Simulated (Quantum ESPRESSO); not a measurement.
# GaN (F-43m): what a setting does to the phonons, part 2 of 4

Wanted: convergence of the phonon frequencies of GaN (F-43m).

Quantum ESPRESSO 7.5; DFT LDA, scalar-relativistic, plane waves, PseudoDojo norm-conserving pseudopotentials.

So far. Step 2 (A probe with smearing): A gap of 1.8 eV opens on this mesh, so the crystal is taken as an insulator; the start stands at -6.7 GPa. Step 4 (Ground state): The cell stands at 0.008 GPa, close enough for phonons. The relaxed cell has a = 4.453 Å (conventional setting).

### 5. Zone-centre response

At q = 0 one unit cell holds all displacements; symmetry groups them into irreducible representations that are solved one by one. The response to a field gives ε∞ and the Born charges, which polar modes need.

File ph.in:

```
phonons
&INPUTPH
  prefix = 'x'
  outdir = './tmp'
  fildyn = 'g.dyn'
  tr2_ph = 1.0d-18
  epsil  = .true.
/
0.000000000000 0.000000000000 0.000000000000
```

On the command line:

```
OMP_NUM_THREADS=1 mpirun -n 4 ph.x -nk 4 -in ph.in > ph.out
```

Output:

```text
[banners, grids, parts of the stress and lines that vanish by symmetry left out]
[banner, memory and clock lines left out]
Program PHONON v.7.5

     ./tmp/x.save/

     IMPORTANT: XC functional enforced from input :
     Exchange-correlation= PW
                           (   1   4   0   0   0   0   0)
     Any further DFT definition will be discarded
     Please, verify this is what you really want

     G-vector sticks info

     Reading collected, re-writing distributed wavefunctions in ./tmp/

     Number and degeneracy of irreps per q-point
       N         xq(1)         xq(2)         xq(3)   N irreps
       1   0.000000000   0.000000000   0.000000000       2
        3   3

     Calculation of q =    0.0000000   0.0000000   0.0000000

     phonons

     bravais-lattice index     =            0
     lattice parameter (alat)  =       5.9502  a.u.
     unit-cell volume          =     148.9632 (a.u.)^3
     number of atoms/cell      =            2
     number of atomic types    =            2
     kinetic-energy cut-off    =      84.0000  Ry
     charge density cut-off    =     336.0000  Ry
     convergence threshold     =      1.0E-18
     beta                      =       0.7000
     number of iterations used =            4
     Exchange-correlation= PW
                           (   1   4   0   0   0   0   0)

     celldm(1)=    5.95020  celldm(2)=    0.00000  celldm(3)=    0.00000
     celldm(4)=    0.00000  celldm(5)=    0.00000  celldm(6)=    0.00000

     crystal axes: (cart. coord. in units of alat)
               a(1) = ( -0.7071  0.0000  0.7071 )
               a(2) = (  0.0000  0.7071  0.7071 )
               a(3) = ( -0.7071  0.7071  0.0000 )

     reciprocal axes: (cart. coord. in units 2 pi/alat)
               b(1) = ( -0.7071 -0.7071  0.7071 )
               b(2) = (  0.7071  0.7071  0.7071 )
               b(3) = ( -0.7071  0.7071 -0.7071 )

     Atoms inside the unit cell:

     Cartesian axes

     site n.  atom      mass           positions (alat units)
        1  Ga     69.7230   tau(    1) = (    0.00000    0.00000    0.00000  )
        2  N      14.0070   tau(    2) = (   -1.06066    1.06066    1.06066  )

     Computing dynamical matrix for
                    q = (   0.0000000   0.0000000   0.0000000 )

     25 Sym.Ops. (with q -> -q+G )

     G cutoff =  301.3298  (  15473 G-vectors)     FFT grid: ( 36, 36, 36)
     number of k points=    72
                       cart. coord. in units 2pi/alat
        k(    1) = (   0.0000000   0.0000000   0.0000000), wk =   0.0011574
        k(    2) = (  -0.0589256   0.0589256  -0.0589256), wk =   0.0092593
        k(    3) = (  -0.1178511   0.1178511  -0.1178511), wk =   0.0092593
        [... further k-points left out ...]

     PseudoPot. # 1 for Ga read from file:
     ./pseudo/Ga.upf
     Pseudo is Norm-conserving + core correction, Zval = 13.0
     Using radial grid of 1858 points,  6 beta functions with:
                l(1) =   0
                l(2) =   0
                l(3) =   1
                l(4) =   1
                l(5) =   2
                l(6) =   2

     PseudoPot. # 2 for N  read from file:
     ./pseudo/N.upf
     Pseudo is Norm-conserving + core correction, Zval =  5.0
     Using radial grid of 1058 points,  4 beta functions with:
                l(1) =   0
                l(2) =   0
                l(3) =   1
                l(4) =   1

     Mode symmetry, T_d (-43m)  point group:

     Electric field:
     Dielectric constant
     Born effective charges as d Force / d E

     Atomic displacements:
     There are    2 irreducible representations

     Representation     1      3 modes -  To be done

     Representation     2      3 modes -  To be done

     Alpha used in Ewald sum =   2.8000

     Electric Fields Calculation

      iter #   1   av.it.:   8.7
      thresh= 1.000E-02 alpha_mix =  0.700 |ddv_scf|^2 =  5.252E-08

      iter #   2   av.it.:  16.5
      thresh= 2.292E-05 alpha_mix =  0.700 |ddv_scf|^2 =  3.390E-09

      iter #   3   av.it.:  16.4
      thresh= 5.822E-06 alpha_mix =  0.700 |ddv_scf|^2 =  2.075E-10

      iter #   4   av.it.:  16.4
      thresh= 1.441E-06 alpha_mix =  0.700 |ddv_scf|^2 =  2.068E-12

      iter #   5   av.it.:  15.6
      thresh= 1.438E-07 alpha_mix =  0.700 |ddv_scf|^2 =  8.630E-14

      iter #   6   av.it.:  15.3
      thresh= 2.938E-08 alpha_mix =  0.700 |ddv_scf|^2 =  6.666E-16

      iter #   7   av.it.:  15.9
      thresh= 2.582E-09 alpha_mix =  0.700 |ddv_scf|^2 =  1.981E-17

      iter #   8   av.it.:  16.3
      thresh= 4.451E-10 alpha_mix =  0.700 |ddv_scf|^2 =  7.142E-20

     End of electric fields calculation

          Dielectric constant in cartesian axis

          (       5.764477823      -0.000000000      -0.000000000 )
          (       0.000000000       5.764477823      -0.000000000 )
          (      -0.000000000      -0.000000000       5.764477823 )

          Effective charges (d Force / dE) in cartesian axis without acoustic sum rule applied (asr)

           atom    1  Ga    Mean Z*:        2.64536
      Ex  (        2.64536        0.00000        0.00000 )
      Ey  (        0.00000        2.64536       -0.00000 )
      Ez  (        0.00000       -0.00000        2.64536 )
           atom    2  N     Mean Z*:       -2.64582
      Ex  (       -2.64582       -0.00000        0.00000 )
      Ey  (        0.00000       -2.64582       -0.00000 )
      Ez  (       -0.00000       -0.00000       -2.64582 )

          Effective charges Sum: Mean:       -0.00046
             -0.00046        0.00000        0.00000
              0.00000       -0.00046       -0.00000
              0.00000       -0.00000       -0.00046

          Effective charges (d Force / dE) in cartesian axis with asr applied:
           atom    1  Ga    Mean Z*:        2.64559
      E*x (        2.64559        0.00000        0.00000 )
      E*y (        0.00000        2.64559       -0.00000 )
      E*z (        0.00000       -0.00000        2.64559 )
           atom    2  N     Mean Z*:       -2.64559
      E*x (       -2.64559       -0.00000       -0.00000 )
      E*y (       -0.00000       -2.64559        0.00000 )
      E*z (       -0.00000        0.00000       -2.64559 )

     Representation #   1 modes #   1   2   3

     Self-consistent Calculation

      iter #   1   av.it.:   8.9
      thresh= 1.000E-02 alpha_mix =  0.700 |ddv_scf|^2 =  5.380E-07

      iter #   2   av.it.:  15.8
      thresh= 7.335E-05 alpha_mix =  0.700 |ddv_scf|^2 =  1.058E-08

      iter #   3   av.it.:  16.4
      thresh= 1.029E-05 alpha_mix =  0.700 |ddv_scf|^2 =  3.062E-10

      iter #   4   av.it.:  16.3
      thresh= 1.750E-06 alpha_mix =  0.700 |ddv_scf|^2 =  1.593E-11

      iter #   5   av.it.:  16.0
      thresh= 3.991E-07 alpha_mix =  0.700 |ddv_scf|^2 =  1.416E-13

      iter #   6   av.it.:  15.8
      thresh= 3.763E-08 alpha_mix =  0.700 |ddv_scf|^2 =  5.904E-16

[...]
End of self-consistent calculation

     Convergence has been achieved

     Representation #   2 modes #   4   5   6

     Self-consistent Calculation

[...]
iter #   2   av.it.:  16.9
      thresh= 2.622E-04 alpha_mix =  0.700 |ddv_scf|^2 =  9.585E-07

      iter #   3   av.it.:  16.4
      thresh= 9.790E-05 alpha_mix =  0.700 |ddv_scf|^2 =  3.068E-09

      iter #   4   av.it.:  16.5
      thresh= 5.539E-06 alpha_mix =  0.700 |ddv_scf|^2 =  1.983E-11

      iter #   5   av.it.:  16.0
      thresh= 4.453E-07 alpha_mix =  0.700 |ddv_scf|^2 =  6.097E-14

      iter #   6   av.it.:  16.0
      thresh= 2.469E-08 alpha_mix =  0.700 |ddv_scf|^2 =  1.007E-15

      iter #   7   av.it.:  15.9
      thresh= 3.174E-09 alpha_mix =  0.700 |ddv_scf|^2 =  9.307E-18

      iter #   8   av.it.:  15.9
      thresh= 3.051E-10 alpha_mix =  0.700 |ddv_scf|^2 =  2.731E-19

     End of self-consistent calculation

     Convergence has been achieved

     Number of q in the star =    1
     List of q in the star:
          1   0.000000000   0.000000000   0.000000000

          Dielectric constant in cartesian axis

          (       5.764477823      -0.000000000      -0.000000000 )
          (       0.000000000       5.764477823      -0.000000000 )
          (      -0.000000000      -0.000000000       5.764477823 )

          Effective charges (d Force / dE) in cartesian axis without acoustic sum rule applied (asr)

           atom    1  Ga    Mean Z*:        2.64536
      Ex  (        2.64536        0.00000        0.00000 )
      Ey  (        0.00000        2.64536       -0.00000 )
      Ez  (        0.00000       -0.00000        2.64536 )
           atom    2  N     Mean Z*:       -2.64582
      Ex  (       -2.64582       -0.00000        0.00000 )
      Ey  (        0.00000       -2.64582       -0.00000 )
      Ez  (       -0.00000       -0.00000       -2.64582 )

          Effective charges Sum: Mean:       -0.00046
             -0.00046        0.00000        0.00000
              0.00000       -0.00046       -0.00000
              0.00000       -0.00000       -0.00046

          Effective charges (d Force / dE) in cartesian axis with asr applied:
           atom    1  Ga    Mean Z*:        2.64559
      E*x (        2.64559        0.00000        0.00000 )
      E*y (        0.00000        2.64559       -0.00000 )
      E*z (        0.00000       -0.00000        2.64559 )
           atom    2  N     Mean Z*:       -2.64559
      E*x (       -2.64559       -0.00000       -0.00000 )
      E*y (       -0.00000       -2.64559        0.00000 )
      E*z (       -0.00000        0.00000       -2.64559 )

     Diagonalizing the dynamical matrix

     q = (    0.000000000   0.000000000   0.000000000 )

 **************************************************************************
     freq (    1) =      -0.109074 [THz] =      -3.638314 [cm-1]
     freq (    2) =      -0.109074 [THz] =      -3.638314 [cm-1]
     freq (    3) =      -0.109074 [THz] =      -3.638314 [cm-1]
     freq (    4) =      16.604509 [THz] =     553.866818 [cm-1]
     freq (    5) =      16.604509 [THz] =     553.866818 [cm-1]
     freq (    6) =      16.604509 [THz] =     553.866818 [cm-1]
 **************************************************************************

     Mode symmetry, T_d (-43m)  point group:

     freq (   1-   3) =         -3.6  [cm-1]   --> T_2  G_15 P_4   I+R
     freq (   4-   6) =        553.9  [cm-1]   --> T_2  G_15 P_4   I+R
```

It took 2 min on 4 MPI ranks of Intel Xeon Platinum 8488C (Sapphire Rapids), shared host; 8.1 min of CPU time.

Read from the output:

```
miss of the charge sum rule                                       : 4.60e-4 e
largest acoustic frequency at the zone centre before the sum rule : -3.64 cm⁻¹
highest optical zone-centre mode (no LO-TO term)                  : 553.9 cm⁻¹
lowest optical zone-centre mode                                   : 553.9 cm⁻¹
mean high-frequency dielectric constant                           : 5.764
largest Born charge in size (third of the trace)                  : 2.646 e
```

Born charge (rows field, columns displacement), before the sum rule (e), principal values of the symmetric part by kind of site:

```tsv
atom	atoms with these values	low	middle	high	mean
Ga1	1	2.65	2.65	2.65	2.65
N2	1	-2.65	-2.65	-2.65	-2.65
```

In full for Ga1:

```
2.65 0.00 0.00
0.00 2.65 0.00
0.00 0.00 2.65
```

High-frequency dielectric tensor:

```
5.76 0.00 0.00
0.00 5.76 0.00
0.00 0.00 5.76
```

The acoustic modes at Γ come out as far as 3.6 cm⁻¹ from zero, where they should vanish, a small numerical error; the Born charges miss their sum rule by 4.6e-4 e, which is good.

### 6. Zone-centre analysis

A rigid shift of the crystal must cost nothing, but grids and finite bases break this; the acoustic sum rule is imposed before the matrix is diagonalised again. With Born charges the intensities follow, and the static dielectric tensor.

File dynmat.in:

```
&INPUT
  fildyn = 'g.dyn'
  asr    = 'simple'
  fileig = 'dynmat.eig'
  lperm  = .true.
/
```

On the command line:

```
dynmat.x -in dynmat.in > dynmat.out
```

Output:

```text
[banner, memory and clock lines left out]
Program DYNMAT v.7.5

     Reading Dynamical Matrix from file g.dyn
     ...Force constants read
     ...epsilon and Z* read
     A direction for q was not specified:TO-LO splitting will be absent

     Polarizability (A^3 units)
     multiply by 0.386375 for Clausius-Mossotti correction
         8.369273    0.000000   -0.000000
        -0.000000    8.369273   -0.000000
        -0.000000   -0.000000    8.369273

     IR activities are in (D/A)^2/amu units

# mode   [cm-1]    [THz]      IR
    1     -0.00   -0.0000    0.0000
    2      0.00    0.0000    0.0000
    3      0.00    0.0000    0.0000
    4    553.86   16.6044   13.8444
    5    553.86   16.6044   13.8444
    6    553.86   16.6044   13.8444

Electronic dielectric permittivity tensor (relative, adimensional)
         5.764478    0.000000   -0.000000
        -0.000000    5.764478   -0.000000
        -0.000000   -0.000000    5.764478

 ... with zone-center polar mode contributions
        10.125032    0.000000   -0.000000
         0.000000   10.125032    0.000000
        -0.000000    0.000000   10.125032
```

Wall time 0.62 s (1 thread).

Read from the output:

| Quantity | Value |
| --- | --- |
| mean static dielectric constant | 10.12 |

Unit eigenvectors of the mass-weighted matrix after the sum rule; no LO-TO term. Modes at Γ, with each element's share of the kinetic energy:

```tsv
mode	frequency (cm⁻¹)	symmetry	Ga %	N %
1	0.0	acoustic	83	17
2	0.0	acoustic	83	17
3	0.0	acoustic	83	17
4	553.9	T2	17	83
5	553.9	T2	17	83
6	553.9	T2	17	83
```

Displacements in mode 5 (553.9 cm⁻¹), the largest set to 1:
```
Ga1  0.03 -0.20  0.00
N2  -0.15  1.00  0.00
```

Degenerate modes summed, no LO-TO term. Lines of the infrared spectrum (strongest = 100):

```tsv
position (cm⁻¹)	lines merged	label	IR intensity, relative
554	3	T2	100
```

Static dielectric tensor (ions relaxed, fixed cell):

```
10.12  0.00  0.00
 0.00 10.12  0.00
 0.00  0.00 10.12
```

The rule moves no optical mode by more than 0.1 cm⁻¹.

### 7. The LO-TO splitting (1 0 0)

A longitudinal polar mode sets up a macroscopic field that stiffens it; the term hangs on the direction from which q goes to zero.

File dynmat.in:

```
&INPUT
  fildyn = 'g.dyn'
  asr    = 'simple'
  fileig = 'dynmat.eig'
  q(1)   = 1.0
  q(2)   = 0.0
  q(3)   = 0.0
/
```

On the command line:

```
dynmat.x -in dynmat.in > dynmat.out
```

Output:

```text
[banner, memory and clock lines left out]
Program DYNMAT v.7.5

     Reading Dynamical Matrix from file g.dyn
     ...Force constants read
     ...epsilon and Z* read

     Polarizability (A^3 units)
     multiply by 0.386375 for Clausius-Mossotti correction
         8.369273    0.000000   -0.000000
        -0.000000    8.369273   -0.000000
        -0.000000   -0.000000    8.369273

     IR activities are in (D/A)^2/amu units

# mode   [cm-1]    [THz]      IR
    1     -0.00   -0.0000    0.0000
    2     -0.00   -0.0000    0.0000
    3      0.00    0.0000    0.0000
    4    553.86   16.6044   13.8444
    5    553.86   16.6044   13.8444
    6    734.04   22.0060   13.8444
```

It took 0.61 s on 1 thread.

Numbers from this step:

```yaml
highest_mode_moved_by_the_lo_to_term: 734.0 cm⁻¹
```

Zone-centre frequencies as printed; negative means imaginary. Modes:

```tsv
mode	frequency (cm⁻¹)
1	0
2	0
3	0
4	553.9
5	553.9
6	734
```

The field moves one mode, from 554 to 734 cm⁻¹; the others stay.

### 8. Self-consistent run for the response, k mesh 2×2×2

The response is a sum over the zone, so the k mesh is scanned at a fixed cell.

File scf.in:

```
&CONTROL
  calculation = 'scf'
  prefix      = 'x'
  outdir      = './tmp'
  pseudo_dir  = './pseudo'
  tprnfor     = .true.
  tstress     = .true.
/
&SYSTEM
  ibrav       = 0
  nat         = 2
  ntyp        = 2
  ecutwfc     = 84.0
  occupations = 'fixed'
  nbnd        = 11
/
&ELECTRONS
  conv_thr         = 1.0d-12
  mixing_beta      = 0.7
  electron_maxstep = 100
/
ATOMIC_SPECIES
 Ga     69.7230  Ga.upf
 N      14.0070  N.upf
CELL_PARAMETERS angstrom
    -2.226472963    0.000000000    2.226472963
     0.000000000    2.226472963    2.226472963
    -2.226472963    2.226472963    0.000000000
ATOMIC_POSITIONS crystal
 Ga     0.000000000   0.000000000   0.000000000
 N      0.750000000   0.750000000   0.750000000
K_POINTS automatic
 2 2 2 0 0 0
```

On the command line:

```
OMP_NUM_THREADS=1 mpirun -n 4 pw.x -nk 2 -in scf.in > scf.out
```

Output:

```text
[banners, grids, parts of the stress and lines that vanish by symmetry left out]
[banner, memory and clock lines left out]
Program PWSCF v.7.5

[...]
kinetic-energy cutoff     =      84.0000  Ry
     charge density cutoff     =     336.0000  Ry
     scf convergence threshold =      1.0E-12
[...]
Exchange-correlation= SLA  PW   NOGX NOGC
                           (   1   4   0   0   0   0   0)
[...]
24 Sym. Ops. (no inversion) found
[...]
number of k points=     3
[...]
End of self-consistent calculation
[...]
highest occupied, lowest unoccupied level (ev):    11.4308   13.1442
!    total energy              =    -173.42001287 Ry
[...]
convergence has been achieved in  13 iterations
[...]
atom    1 type  1   force =     0.00000000    0.00000000    0.00000000
     atom    2 type  2   force =    -0.00000000   -0.00000000   -0.00000000
     Total force =     0.000000     Total SCF correction =     0.000000
[...]
total   stress  (Ry/bohr**3)                   (kbar)     P=       34.04
[...]
XML data file, charge density, pseudopotentials, collected wavefunctions
```

It took 1.5 s on 4 MPI ranks; 5 s of CPU time.

### 9. Zone-centre response, k mesh 2×2×2

It starts from a fresh copy of the ground state of step 8.

Changes to ph.in since step 5:

```diff
@@ -4,3 +4,3 @@
   outdir = './tmp'
-  fildyn = 'g.dyn'
+  fildyn = 's.dyn'
   tr2_ph = 1.0d-18
```

On the command line:

```
OMP_NUM_THREADS=1 mpirun -n 4 ph.x -nk 2 -in ph.in > ph.out
```

Output:

```text
[banners, grids, parts of the stress and lines that vanish by symmetry left out]
[banner, memory and clock lines left out]
Program PHONON v.7.5

[...]
Exchange-correlation= PW
                           (   1   4   0   0   0   0   0)
[...]
kinetic-energy cut-off    =      84.0000  Ry
     charge density cut-off    =     336.0000  Ry
     convergence threshold     =      1.0E-18
[...]
Exchange-correlation= PW
                           (   1   4   0   0   0   0   0)
[...]
q = (   0.0000000   0.0000000   0.0000000 )
     25 Sym.Ops. (with q -> -q+G )
     G cutoff =  301.3298  (   7737 G-vectors)     FFT grid: ( 36, 36, 36)
     number of k points=     3
[...]
Mode symmetry, T_d (-43m)  point group:
[...]
Dielectric constant
[...]
End of electric fields calculation
          Dielectric constant in cartesian axis
          (      34.293880868      -0.000000000       0.000000000 )
[...]
Ey  (       -0.00000        2.23140       -0.00000 )
      Ez  (       -0.00000        0.00000        2.23140 )
           atom    2  N     Mean Z*:       -7.36135
      Ex  (       -7.36135       -0.00000        0.00000 )
      Ey  (       -0.00000       -7.36135        0.00000 )
      Ez  (        0.00000        0.00000       -7.36135 )
          Effective charges Sum: Mean:       -5.12995
[...]
Effective charges (d Force / dE) in cartesian axis with asr applied:
           atom    1  Ga    Mean Z*:        4.79637
[...]
atom    2  N     Mean Z*:       -4.79637
[...]
q = (    0.000000000   0.000000000   0.000000000 )
[...]
freq (    1) =       0.057986 [THz] =       1.934199 [cm-1]
     freq (    2) =       0.057986 [THz] =       1.934199 [cm-1]
     freq (    3) =       0.057986 [THz] =       1.934199 [cm-1]
     freq (    4) =      16.811872 [THz] =     560.783681 [cm-1]
     freq (    5) =      16.811872 [THz] =     560.783681 [cm-1]
     freq (    6) =      16.811872 [THz] =     560.783681 [cm-1]
[...]
Mode symmetry, T_d (-43m)  point group:
     freq (   1-   3) =          1.9  [cm-1]   --> T_2  G_15 P_4   I+R
     freq (   4-   6) =        560.8  [cm-1]   --> T_2  G_15 P_4   I+R
```

Elapsed: 11 s, on 4 MPI ranks.

### 10. Ground state, k mesh 3×3×3

Changes to scf.in since step 8:

```diff
@@ -32,2 +32,2 @@
 K_POINTS automatic
- 2 2 2 0 0 0
+ 3 3 3 0 0 0
```

On the command line:

```
OMP_NUM_THREADS=1 mpirun -n 4 pw.x -nk 4 -in scf.in > scf.out
```

Output:

```text
[banners, grids, parts of the stress and lines that vanish by symmetry left out]
[banner, memory and clock lines left out]
Program PWSCF v.7.5

[...]
kinetic-energy cutoff     =      84.0000  Ry
     charge density cutoff     =     336.0000  Ry
     scf convergence threshold =      1.0E-12
[...]
Exchange-correlation= SLA  PW   NOGX NOGC
                           (   1   4   0   0   0   0   0)
[...]
24 Sym. Ops. (no inversion) found
[...]
number of k points=     4
[...]
End of self-consistent calculation
[...]
highest occupied, lowest unoccupied level (ev):    10.9776   12.9070
!    total energy              =    -173.52724148 Ry
[...]
convergence has been achieved in  15 iterations
[...]
atom    1 type  1   force =     0.00000000    0.00000000    0.00000000
     atom    2 type  2   force =     0.00000000    0.00000000   -0.00000000
     Total force =     0.000000     Total SCF correction =     0.000000
[...]
total   stress  (Ry/bohr**3)                   (kbar)     P=        3.45
[...]
XML data file, charge density, pseudopotentials, collected wavefunctions
```

Wall time 1.8 s (4 MPI ranks).

(Continued in part 3 of 4.)

[Host names and launcher messages were left out of these logs when they were recorded.]

[Logs are printed without paths, hosts, clocks, repeated set-up lines and the standing remarks that a program may print on its own settings, such as how far it seeks lower states.]

[Hosts, paths, dates, database ids (printed as entryN), source tags and the programs' standing remarks are cut or masked in the printed files.]
